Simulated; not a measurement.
# Charge state 0 of H_i (bond centre, by O) in SiO2 (P4_2/mnm), part 2 of 2

How does the lattice of SiO2 (P4_2/mnm) respond to H_i (bond centre, by O) at charge 0, and which states lie at the filling edge? The model is a cell of 96 host atoms with 1 H put in.

Plane-wave PAW DFT, r2SCAN; relaxation and single points of a defect supercell.

So far: The structure; Geometry, r2SCAN.

## (3) Single point on the relaxed structure

Level of this step: plane-wave PAW DFT, r2SCAN; single point of a neutral defect supercell on the structure relaxed with r2SCAN; PAW set soft_1.

Defect states can disperse in a cell of this size, so the energy is taken again at a 2×2×2 shifted mesh, on the relaxed structure. This run also reports how far each state near the gap is spread, and the spin density at the nuclei.

The sampling is now a 2×2×2 shifted mesh.

q0_M1.point/input.yaml reads:

```yaml
crystal:
  checkpoint: "../q0_M1.relax.run"
  host: checkpoint
basis:
  ecutwfc: 500
  xc_grid: 2
hamiltonian:
  xc: r2scan
  pseudopotentials: { kind: paw, paw: { folder: soft_1 } }
kpoints:
  mp_grid: { grid: [2, 2, 2], shift: [0.5, 0.5, 0.5] }
magnetization:
  spin_polarized: true
  initial_magnetization: 1
  spin_locking: { lock_magnetization: hard }
scf:
  occupations: { method: fermi_dirac, width: 0.01 }
  max_iter: 60
output:
  forces: true
  eigenvalues: true
  charged_corrections:
    epsilon: [3.41, 3.41, 3.58]
    static_epsilon: [11.6, 11.6, 9.01]
    defect_position: [0.63901, 0.73599, 0.3125]
  eigenstates: { localisation: true }
  populations: true
  efg: {}
checkpoint:
  read: "../q0_M1.relax.run"
  write: "../q0_M1.point.run"
  compress: false
  write_wavefunctions: false
  write_every: 100000
```

Run with:

```sh
$ dft run input.yaml --threads 8 --pin off --max-ram 22609MiB --backend cpu --events-out ev --progress --plain --runs-dir out
```

Numbers of over 12 decimals in the logs are rounded to 6 here.

The program printed:

```text
[...]
crystal.checkpoint: the structure is that of <dir>, a `relax` run, at its step 12: its result, under r2scan at a charge of 0 e; 97 atoms read, 0 with a starting moment; crystal.structure_sha256 for this input is
[...]
Crystal: 97 atoms, lattice volume = 747.688 Å³
Basis set: ecut = 500 eV, 18959 PW (Γ), exchange–correlation on 150×150×180 points (8 copies of the dense FFT grid, shifted against one another)
Bands: 354, of which v1, the nominal top of the filled ones, is band 257 counted from 1 (256 counted from 0)
Symmetry: 1 space group operations
[...]
k-points: 4 of 8 (time reversal used)
[...]
Stability of the state it starts from, as read at its close in the collinear treatment: not read, because the mixer in use, unlike msr1, does not test its closes by its own steps (another_mixer); its run was given moments
Starting moments: Σ|m| = 1 μB on 97 of 97 sites; this step starts from the density that it was given
[...]
SCF iter   1: F=—  HF=-56960.061108 eV  |F-HF|=—  |Δ(HF+E_count)|=         —  Δρ=2.27e-4 (↑2.22e-4 ↓2.27e-4)  dr2=9.20e-4  dr2_τ=1.93e-5  dr2_m=2.79e-6  M=1.000 μB ∫|m|=1.103 μB  β_m=1.20  ethr=9.38e-8  ⟨swp⟩=14.1  Hψ=27884  notcnv=0  defer=55
eigensolver tolerance schedule calibrated: the retry pair's looser diagonalisation under-reported the residual by θ = 0.48 (0.11/decade); [...]
[...]
SCF iter   2: F=—  HF=-56960.060983 eV  |F-HF|=—  |Δ(HF+E_count)|=   1.24e-4  Δρ=1.30e-4 (↑1.29e-4 ↓1.30e-4)  dr2=2.77e-4  dr2_τ=3.77e-6  dr2_m=4.15e-8  M=1.000 μB ∫|m|=1.103 μB  β_m=1.20  ethr=9.38e-8  ⟨swp⟩=2.6  Hψ=5219  notcnv=0  defer=49  κ⁻¹=1.0e0(r=1)
[...]
SCF iter   7: F=-56960.061658 eV  HF=-56960.061658 eV  |F-HF|=2.01e-9  |Δ(HF+E_count)|=   3.13e-8  Δρ=6.88e-7 (↑6.88e-7 ↓6.78e-7)  dr2=6.09e-9  dr2_τ=1.48e-10  dr2_m=2.18e-10  M=1.000 μB ∫|m|=1.103 μB  ethr=1.75e-11  ⟨swp⟩=3.0  Hψ=6624  notcnv=0
SCF 1 converged in 7 iterations: F = -56960.061658 eV  dr2 = 6.09e-9
[...]
this state was not tested for a lower state beside it, because the mixer in use, unlike msr1, does not test its closes by its own steps (another_mixer; see scf.mixing.algorithm and scf.lower_state_search)
SCF converged after 7 iterations
Magnetization: 1.0000 μB (257.0000 up, 256.0000 down)
Absolute magnetization: 1.1054 μB (∫|ρ↑−ρ↓|, with the PAW one-centre terms)
[...]
Per-site moments (μB) at R_I (Å): [(0.00173778, 0.702227), (5.911822383350635e-6, 0.721066), (-1.1064992473417534e-5, 0.719604), [... 94 left out ...]
Free energy (F): -56960.061658 eV
[...]
Internal energy: -56960.061658 eV  (E = F + TS)
E sigma→0 (E₀):  -56960.061658 eV
Fermi energy:    13.874801 (↑ 14.869844, ↓ 12.512754) eV
[...]
--- Forces (eV/Å), atoms counted from 1 ---
  atom   1  Si    -0.00173341     0.00199967     0.00386999
  atom   2  Si    -0.00198905     0.00037673    -0.00267805
  [... 25 atoms left out ...]
  atom  28  Si    -0.00044386    -0.00328637     0.00669922
  [... 26 atoms left out ...]
  atom  55  O      0.03185082     0.02396661     0.00524830
  [... 18 atoms left out ...]
  atom  74  Si     0.01959121    -0.01031039    -0.02589976
  [... 3 atoms left out ...]
  atom  78  O     -0.02795889    -0.02432178    -0.00320873
  [... 1 atom left out ...]
  atom  80  O      0.01741385     0.01834663    -0.00074499
  atom  81  O      0.01146693    -0.00075261     0.01160662
  atom  82  O      0.01865903    -0.02600472    -0.00551884
  atom  83  O     -0.02588329     0.02838254     0.00114645
  [... 1 atom left out ...]
  atom  85  Si    -0.00361659     0.00105824     0.01025274
  [... 11 atoms left out ...]
  atom  97  H     -0.00819789     0.00358470     0.01315758
  max |Σ_I F_I| component: 3.65e-3 eV/Å
--- PAW observables at the nuclei: V_zz in 10²¹ V/m², potentials from the cell's mean, atoms counted from 1 ---
  [... 54 lines on atoms farther from the defect left out ...]
  atom  28  Si V_zz =    -0.767868   η = 0.7363   by run symmetry: allowed
            electrostatic potential = -1360.058712 V   contact ρ = 12843.138809 e/Å³   contact ρ_s (e/Å³): all electrons -0.066316, valence -0.063767
  [... 52 lines on atoms farther from the defect left out ...]
  atom  55  O  V_zz =   -10.628488   η = 0.0657   by run symmetry: allowed
[...]
atom  74  Si V_zz =    -6.086494   η = 0.4441   by run symmetry: allowed
[...]
atom  78  O  V_zz =   -10.337534   η = 0.1277   by run symmetry: allowed
[...]
atom  80  O  V_zz =   -11.097964   η = 0.1850   by run symmetry: allowed
[...]
atom  81  O  V_zz =   -10.478128   η = 0.4836   by run symmetry: allowed
[...]
atom  82  O  V_zz =   -10.510537   η = 0.5223   by run symmetry: allowed
[...]
atom  83  O  V_zz =   -12.055368   η = 0.0978   by run symmetry: allowed
[...]
atom  85  Si V_zz =    +2.241017   η = 0.9306   by run symmetry: allowed
[...]
atom  97  H  V_zz =    +1.173036   η = 0.2385   by run symmetry: allowed
[...]
--- Band table (eV; the first three rows and the last of 8) ---
[...]
[... further k-points left out ...]
--- Löwdin populations: 97 sites ---
  site symbol       q [e]    m [muB]
     0     Si      2.3342     0.0034
     1     Si      2.3383     0.0000
  [... 25 atoms left out ...]
    27     Si      2.3348    -0.0044
  [... 26 atoms left out ...]
    54      O      6.7346     0.0023
  [... 18 atoms left out ...]
    73     Si      2.4874     0.2172
  [... 3 atoms left out ...]
    77      O      6.7391     0.0732
  [... 1 atom left out ...]
    79      O      6.7324     0.0114
    80      O      6.6772     0.3216
    81      O      6.7394     0.0591
    82      O      6.7309     0.0141
  [... 1 atom left out ...]
    84     Si      2.3368    -0.0043
  [... 11 atoms left out ...]
    96      H      0.8752     0.2298
  spilling = 0.011981 (of n_electrons = 513.000000)
```

Wall time 3.2 min (8 threads of Arm Neoverse V2, shared host); peak memory 11 GiB.

Under r2SCAN at a 2×2×2 shifted mesh the largest force component on this structure is 0.03 eV/Å.

States next to the filling edge at the first k-point, on the run's own zero (eigenstates.tsv). The participation number counts the atoms that a state is spread over, of 97; bands count from 0.

```
spin  band  energy (eV)  occupation  participation  largest share on  share
down   250        9.112        1.00           40.6               O81   0.07
down   251        9.196        1.00           39.1               O44   0.07
down   252        9.241        1.00           55.7               O20   0.03
down   253        9.295        1.00           44.2               O30   0.06
down   254        9.480        1.00           46.2               O81   0.07
down   255        9.999        1.00           63.2               O44   0.03
down   256       15.032        0.00            5.2               H97   0.31
down   257       17.038        0.00           87.5              Si51   0.02
down   258       18.191        0.00           81.3              Si13   0.02
down   259       18.414        0.00           65.5              Si52   0.05
down   260       18.490        0.00           72.6              Si51   0.04
  up   251        9.159        1.00           44.8               O44   0.06
  up   252        9.233        1.00           58.9               O79   0.03
  up   253        9.270        1.00           51.2               O44   0.05
  up   254        9.452        1.00           57.1               O44   0.05
  up   255        9.984        1.00           64.3               O44   0.02
  up   256       12.699        1.00            5.0               H97   0.30
  up   257       17.016        0.00           87.5              Si51   0.02
  up   258       18.179        0.00           81.6              Si13   0.02
  up   259       18.395        0.00           62.7              Si52   0.05
  up   260       18.472        0.00           75.4              Si51   0.03
  up   261       18.554        0.00           70.3              Si40   0.03
```

Under r2SCAN at the first k-point of a 2×2×2 shifted mesh, the highest filled state is spin up, spread over 5 of 97 atoms, and the lowest empty one, 2.33 eV above it, is spin down, spread over 5 of 97 atoms.

Löwdin populations of the atoms near the centre, and their excess over far atoms of the same element, which can also hold differences between inequivalent host sites (the log counts sites from 0):

```
atom  distance from the centre (Å)  electrons  excess
 H97                          0.65      0.875       -
Si74                          1.09      2.487   0.147
 O81                          1.28      6.677  -0.057
 O83                          1.81      6.731  -0.004
 O80                          2.02      6.732  -0.002
 O78                          2.10      6.739   0.004
Si85                          2.11      2.337  -0.003
 O82                          2.18      6.739   0.005
```

The largest moments in the atoms' spheres: O81 0.22, H97 0.15, O78 0.07, O82 0.06, Si74 0.05, O83 0.01 μB.

Contact couplings A = (2/3) μ0 ge μB gN μN ρs / (2S h), for each element's most abundant magnetic isotope:

```
atom  isotope  distance from the centre (Å)  contact spin density (e/Å³)  A (MHz)
Si74     29Si                          1.09                         5.40   -710.7
 H97       1H                          0.65                        0.856    566.9
 O81      17O                          1.28                         2.32   -208.8
 O78      17O                          2.10                         1.17   -105.3
 O82      17O                          2.18                        0.819    -73.6
 Si1     29Si                          3.45                        0.112    -14.8
Si76     29Si                          3.64                        0.108    -14.3
 O80      17O                          2.02                        0.154    -13.8
 O83      17O                          1.81                        0.141    -12.6
Si85     29Si                          2.11                      -0.0948     12.5
```

From the caveats of place-levels on the r2SCAN run of this state at a 2×2×2 shifted mesh, each cut to its opening words:

- charge 0 (1 μB): its displacements don't fall off away from the defect: farther atoms stand 0.016 Å off the host's places
- charge 0 (1 μB): flagged: stability check not made

## (4) Results

```
charge                                                                 : 0
total moment                                                           : 1.00 μB, locked in the input
energy gained in the first finished relaxation of this state as set up : 17.62 eV, from the start as set up
largest displacement from the places given at the start                : 0.65 Å
neighbours of H97                                                      : O 1.25, Si 1.49, O 1.93, O 2.07, O 2.09, Si 2.20 Å
highest filled state at the first k-point                              : spin up, spread over 5 of 97 atoms
lowest empty state at the first k-point                                : 2.33 eV above it, spin down, spread over 5 of 97 atoms
largest contact hyperfine coupling                                     : -711 MHz (29Si, Si74)
```

At charge 0 the cell relaxes by 17.62 eV from its start (a figure that depends in part on that start) in its first finished relaxation; after the last one (r2SCAN) atoms stand up to 0.65 Å from the places given at the start; at the first k-point the highest filled state is spread over 5 of 97 atoms and the lowest empty one lies 2.33 eV above it. place-levels (r2SCAN) holds charge 0 at 1 μB, and puts (+1/0) at 5.87 eV (no change of the lowest state) and (0/−1) at 3.50 eV (no change of the lowest state) above the valence top, with a gap of 6.53 eV. The energy fell by 17.617 eV from the randomly displaced start; against the sites as typed, H97 ends farthest off, by 0.65 Å, once the mean shift is taken out. H97 ends 0.65 Å from where it was put, so the defect's name tells the start alone. Limits: r2SCAN makes the gap too small and tends to spread out bound carriers.

[Logs are printed without paths, hosts, clocks, repeated set-up lines and the standing remarks that a program may print on its own settings, such as how far it seeks lower states.]

[Hosts, paths, dates, database ids (printed as entryN), source tags and the programs' standing remarks are cut or masked in the printed files.]

[A defect's name tells the site on which it was built; relaxed atoms can leave that site.]

[For some hosts the program warned that the k-mesh of the response run may be too coarse for force constants and the static dielectric constant; such warnings are not shown here.]
